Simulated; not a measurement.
# Rh_Be (−1) in a 120-atom cell of Be3N2 (P6_3/mmc)

Aim: the structure, spin and electronic states of Rh_Be in Be3N2 (P6_3/mmc) with charge −1. The model is a cell of 120 host atoms with 1 Be taken out and 1 Rh put in.

Method: plane-wave PAW DFT, PBEsol and r2SCAN; relaxation and single points of a defect supercell at fixed charge in a uniform background.

Most raw output is cut from this account.

## 1. Starting point

The cell holds 120 atoms: 71 Be, 48 N and 1 Rh. Its edges and angles: a = 9.829 Å, b = 9.829 Å, c = 9.710 Å, α = 90.0°, β = 90.0°, γ = 120.0°. It derives from Be3N2 (space group P6_3/mmc). Nearest the centre at fractional (0.500, 0.500, 0.750): Rh106 at 0.00 Å, N118 at 1.64 Å, N119 at 1.64 Å, N30 at 1.64 Å, Be94 at 2.34 Å, Be97 at 2.34 Å, Be9 at 2.34 Å, Be6 at 2.34 Å. The cell carries charge −1.

Known beforehand: the electronic dielectric constant, (4.54, 4.54, 5.47), and the static one, (11.71, 11.71, 32.82), computed on the host (DFPT, PBEsol).

The cell's shortest repeat is 9.7 Å.

The total moment is held at 2 μB.

## 2. Geometry, PBEsol

Each atom starts 0.05 Å or so off its site in a random direction: a symmetric start keeps its symmetry, and would miss off-centre moves and Jahn–Teller distortions. Forces are taken at one point at (¼, ¼, ¼). The cell holds 1 electron more than the neutral one, with a uniform background that keeps it neutral on the whole. The moment is locked at 2 μB to get this spin state; other moments, where tried, are runs of their own.

The input, qm1_M2.relax/input.yaml:

```yaml
crystal:
  lattice:
    - [8.51188336, 4.91433815, 0.0]
    - [-8.51188336, 4.91433815, 0.0]
    - [0.0, 0.0, 9.71005664]
  atoms:
    - { symbol: Be, position: [0.0, 0.33333333, 0.07824696] }
    - { symbol: Be, position: [0.16666667, 0.16666667, 0.07824696] }
    - { symbol: Be, position: [0.33333333, 0.0, 0.07824696] }
    - { symbol: Be, position: [0.0, 0.16666667, 0.57824696] }
    - { symbol: Be, position: [0.16666667, 0.0, 0.57824696] }
    - { symbol: Be, position: [0.33333333, 0.33333333, 0.57824696] }
    - { symbol: Be, position: [0.0, 0.16666667, 0.92175304] }
    - { symbol: Be, position: [0.16666667, 0.0, 0.92175304] }
    - { symbol: Be, position: [0.33333333, 0.33333333, 0.92175304] }
    - { symbol: Be, position: [0.0, 0.33333333, 0.42175304] }
    - { symbol: Be, position: [0.16666667, 0.16666667, 0.42175304] }
    - { symbol: Be, position: [0.33333333, 0.0, 0.42175304] }
    - { symbol: Be, position: [0.0, 0.0, 0.25] }
    - { symbol: Be, position: [0.16666667, 0.33333333, 0.25] }
    - { symbol: Be, position: [0.33333333, 0.16666667, 0.25] }
    - { symbol: Be, position: [0.0, 0.0, 0.75] }
    - { symbol: Be, position: [0.16666667, 0.33333333, 0.75] }
    - { symbol: Be, position: [0.33333333, 0.16666667, 0.75] }
    - { symbol: "N", position: [0.0, 0.0, 0.0] }
    - { symbol: "N", position: [0.16666667, 0.33333333, 0.0] }
    - { symbol: "N", position: [0.33333333, 0.16666667, 0.0] }
    - { symbol: "N", position: [0.0, 0.0, 0.5] }
    - { symbol: "N", position: [0.16666667, 0.33333333, 0.5] }
    - { symbol: "N", position: [0.33333333, 0.16666667, 0.5] }
    - { symbol: "N", position: [0.0, 0.33333333, 0.25] }
    - { symbol: "N", position: [0.16666667, 0.16666667, 0.25] }
    - { symbol: "N", position: [0.33333333, 0.0, 0.25] }
    - { symbol: "N", position: [0.0, 0.16666667, 0.75] }
    - { symbol: "N", position: [0.16666667, 0.0, 0.75] }
    - { symbol: "N", position: [0.33333333, 0.33333333, 0.75] }
    - { symbol: Be, position: [0.0, 0.83333333, 0.07824696] }
    - { symbol: Be, position: [0.16666667, 0.66666667, 0.07824696] }
    - { symbol: Be, position: [0.33333333, 0.5, 0.07824696] }
    - { symbol: Be, position: [0.0, 0.66666667, 0.57824696] }
    - { symbol: Be, position: [0.16666667, 0.5, 0.57824696] }
    - { symbol: Be, position: [0.33333333, 0.83333333, 0.57824696] }
    - { symbol: Be, position: [0.0, 0.66666667, 0.92175304] }
    - { symbol: Be, position: [0.16666667, 0.5, 0.92175304] }
    - { symbol: Be, position: [0.33333333, 0.83333333, 0.92175304] }
    - { symbol: Be, position: [0.0, 0.83333333, 0.42175304] }
    - { symbol: Be, position: [0.16666667, 0.66666667, 0.42175304] }
    - { symbol: Be, position: [0.33333333, 0.5, 0.42175304] }
    - { symbol: Be, position: [0.0, 0.5, 0.25] }
    - { symbol: Be, position: [0.16666667, 0.83333333, 0.25] }
    - { symbol: Be, position: [0.33333333, 0.66666667, 0.25] }
    - { symbol: Be, position: [0.0, 0.5, 0.75] }
    - { symbol: Be, position: [0.16666667, 0.83333333, 0.75] }
    - { symbol: Be, position: [0.33333333, 0.66666667, 0.75] }
    - { symbol: "N", position: [0.0, 0.5, 0.0] }
    - { symbol: "N", position: [0.16666667, 0.83333333, 0.0] }
    - { symbol: "N", position: [0.33333333, 0.66666667, 0.0] }
    - { symbol: "N", position: [0.0, 0.5, 0.5] }
    - { symbol: "N", position: [0.16666667, 0.83333333, 0.5] }
    - { symbol: "N", position: [0.33333333, 0.66666667, 0.5] }
    - { symbol: "N", position: [0.0, 0.83333333, 0.25] }
    - { symbol: "N", position: [0.16666667, 0.66666667, 0.25] }
    - { symbol: "N", position: [0.33333333, 0.5, 0.25] }
    - { symbol: "N", position: [0.0, 0.66666667, 0.75] }
    - { symbol: "N", position: [0.16666667, 0.5, 0.75] }
    - { symbol: "N", position: [0.33333333, 0.83333333, 0.75] }
    - { symbol: Be, position: [0.5, 0.33333333, 0.07824696] }
    - { symbol: Be, position: [0.66666667, 0.16666667, 0.07824696] }
    - { symbol: Be, position: [0.83333333, 0.0, 0.07824696] }
    - { symbol: Be, position: [0.5, 0.16666667, 0.57824696] }
    - { symbol: Be, position: [0.66666667, 0.0, 0.57824696] }
    - { symbol: Be, position: [0.83333333, 0.33333333, 0.57824696] }
    - { symbol: Be, position: [0.5, 0.16666667, 0.92175304] }
    - { symbol: Be, position: [0.66666667, 0.0, 0.92175304] }
    - { symbol: Be, position: [0.83333333, 0.33333333, 0.92175304] }
    - { symbol: Be, position: [0.5, 0.33333333, 0.42175304] }
    - { symbol: Be, position: [0.66666667, 0.16666667, 0.42175304] }
    - { symbol: Be, position: [0.83333333, 0.0, 0.42175304] }
    - { symbol: Be, position: [0.5, 0.0, 0.25] }
    - { symbol: Be, position: [0.66666667, 0.33333333, 0.25] }
    - { symbol: Be, position: [0.83333333, 0.16666667, 0.25] }
    - { symbol: Be, position: [0.5, 0.0, 0.75] }
    - { symbol: Be, position: [0.66666667, 0.33333333, 0.75] }
    - { symbol: Be, position: [0.83333333, 0.16666667, 0.75] }
    - { symbol: "N", position: [0.5, 0.0, 0.0] }
    - { symbol: "N", position: [0.66666667, 0.33333333, 0.0] }
    - { symbol: "N", position: [0.83333333, 0.16666667, 0.0] }
    - { symbol: "N", position: [0.5, 0.0, 0.5] }
    - { symbol: "N", position: [0.66666667, 0.33333333, 0.5] }
    - { symbol: "N", position: [0.83333333, 0.16666667, 0.5] }
    - { symbol: "N", position: [0.5, 0.33333333, 0.25] }
    - { symbol: "N", position: [0.66666667, 0.16666667, 0.25] }
    - { symbol: "N", position: [0.83333333, 0.0, 0.25] }
    - { symbol: "N", position: [0.5, 0.16666667, 0.75] }
    - { symbol: "N", position: [0.66666667, 0.0, 0.75] }
    - { symbol: "N", position: [0.83333333, 0.33333333, 0.75] }
    - { symbol: Be, position: [0.5, 0.83333333, 0.07824696] }
    - { symbol: Be, position: [0.66666667, 0.66666667, 0.07824696] }
    - { symbol: Be, position: [0.83333333, 0.5, 0.07824696] }
    - { symbol: Be, position: [0.5, 0.66666667, 0.57824696] }
    - { symbol: Be, position: [0.66666667, 0.5, 0.57824696] }
    - { symbol: Be, position: [0.83333333, 0.83333333, 0.57824696] }
    - { symbol: Be, position: [0.5, 0.66666667, 0.92175304] }
    - { symbol: Be, position: [0.66666667, 0.5, 0.92175304] }
    - { symbol: Be, position: [0.83333333, 0.83333333, 0.92175304] }
    - { symbol: Be, position: [0.5, 0.83333333, 0.42175304] }
    - { symbol: Be, position: [0.66666667, 0.66666667, 0.42175304] }
    - { symbol: Be, position: [0.83333333, 0.5, 0.42175304] }
    - { symbol: Be, position: [0.5, 0.5, 0.25] }
    - { symbol: Be, position: [0.66666667, 0.83333333, 0.25] }
    - { symbol: Be, position: [0.83333333, 0.66666667, 0.25] }
    - { symbol: Rh, position: [0.5, 0.5, 0.75], spin: 2.0 }
    - { symbol: Be, position: [0.66666667, 0.83333333, 0.75] }
    - { symbol: Be, position: [0.83333333, 0.66666667, 0.75] }
    - { symbol: "N", position: [0.5, 0.5, 0.0] }
    - { symbol: "N", position: [0.66666667, 0.83333333, 0.0] }
    - { symbol: "N", position: [0.83333333, 0.66666667, 0.0] }
    - { symbol: "N", position: [0.5, 0.5, 0.5] }
    - { symbol: "N", position: [0.66666667, 0.83333333, 0.5] }
    - { symbol: "N", position: [0.83333333, 0.66666667, 0.5] }
    - { symbol: "N", position: [0.5, 0.83333333, 0.25] }
    - { symbol: "N", position: [0.66666667, 0.66666667, 0.25] }
    - { symbol: "N", position: [0.83333333, 0.5, 0.25] }
    - { symbol: "N", position: [0.5, 0.66666667, 0.75] }
    - { symbol: "N", position: [0.66666667, 0.5, 0.75] }
    - { symbol: "N", position: [0.83333333, 0.83333333, 0.75] }
  host:
    repeats: [2, 2, 1]
    atoms:
      - { symbol: Be, position: [0.0, 0.66666667, 0.07824696] }
      - { symbol: Be, position: [0.33333333, 0.33333333, 0.07824696] }
      # ... 28 more atoms of the perfect host
total_charge: -1
basis:
  ecutwfc: 420
  xc_grid: 2
hamiltonian:
  xc: pbesol
kpoints:
  mp_grid: { grid: [1, 1, 1], shift: [0.25, 0.25, 0.25] }
magnetization:
  spin_polarized: true
  initial_magnetization: 2
  spin_locking: { lock_magnetization: hard }
scf:
  occupations: { method: fixed }
  max_iter: 80
output:
  forces: true
  charged_corrections:
    epsilon: [4.54, 4.54, 5.47]
    static_epsilon: [11.71, 11.71, 32.82]
    defect_position: [0.5, 0.5, 0.75]
relax:
  f_tol: 0.02
  max_steps: 80
  random_displacement: { amplitude: 0.05, seed: 6994 }
checkpoint:
  write: "../qm1_M2.relax.run"
  compress: false
  write_wavefunctions: true
  write_every: 100000
```

The run is started by

```sh
dft run input.yaml --threads 8 --pin off --max-ram 22609MiB --backend cpu --events-out ev --progress --plain --runs-dir out
```

The job ended after 97 s (8 threads of Arm Neoverse V2, shared host; peak memory 3.1 GiB).

The steps of the relaxation:

| step | energy less that of the first step (eV) | largest force component (eV/Å) |
| --- | --- | --- |
| 1 | 0.0000 | 21.0572 |
| 2 | -8.9621 | 7.8987 |
| 3 | -11.5836 | 0.6922 |
| 4 | -11.6773 | 0.1279 |
| 5 | -11.6800 | 0.0187 |
| 6 | -11.6800 | 0.0187 |

The atoms that moved most (Å, from the sites as typed, ahead of the random displacement, the mean shift of all atoms taken out):

| atom | dx | dy | dz | length |
| --- | --- | --- | --- | --- |
| N119 | 0.284 | 0.163 | 0.000 | 0.327 |
| N30 | 0.000 | -0.327 | 0.002 | 0.327 |
| N118 | -0.284 | 0.163 | -0.002 | 0.327 |
| N112 | 0.001 | 0.000 | -0.234 | 0.234 |
| N109 | -0.001 | 0.001 | 0.231 | 0.231 |
| Be17 | -0.050 | -0.086 | -0.024 | 0.103 |
| Be48 | -0.100 | -0.001 | 0.018 | 0.102 |
| Be77 | 0.100 | -0.001 | -0.011 | 0.101 |

The largest force component ends at 0.0187 eV/Å, within the tolerance of 0.02 eV/Å. The energy fell by 11.68 eV, counted from the randomly displaced start.

Neighbours of Rh106 at the end:

| atom | distance (Å) |
| --- | --- |
| N118 | 1.965 |
| N30 | 1.965 |
| N119 | 1.965 |
| Be97 | 2.343 |
| Be98 | 2.345 |
| Be6 | 2.346 |
| Be95 | 2.346 |
| Be9 | 2.347 |
| Be94 | 2.349 |

(Part 1 of 2 ends here.)

[Logs are printed without paths, hosts, clocks, repeated set-up lines and the standing remarks that a program may print on its own settings, such as how far it seeks lower states.]

[Hosts, paths, dates, database ids (printed as entryN), source tags and the programs' standing remarks are cut or masked in the printed files.]

[A defect's name tells the site on which it was built; relaxed atoms can leave that site.]

[For some hosts the program warned that the k-mesh of the response run may be too coarse for force constants and the static dielectric constant; such warnings are not shown here.]
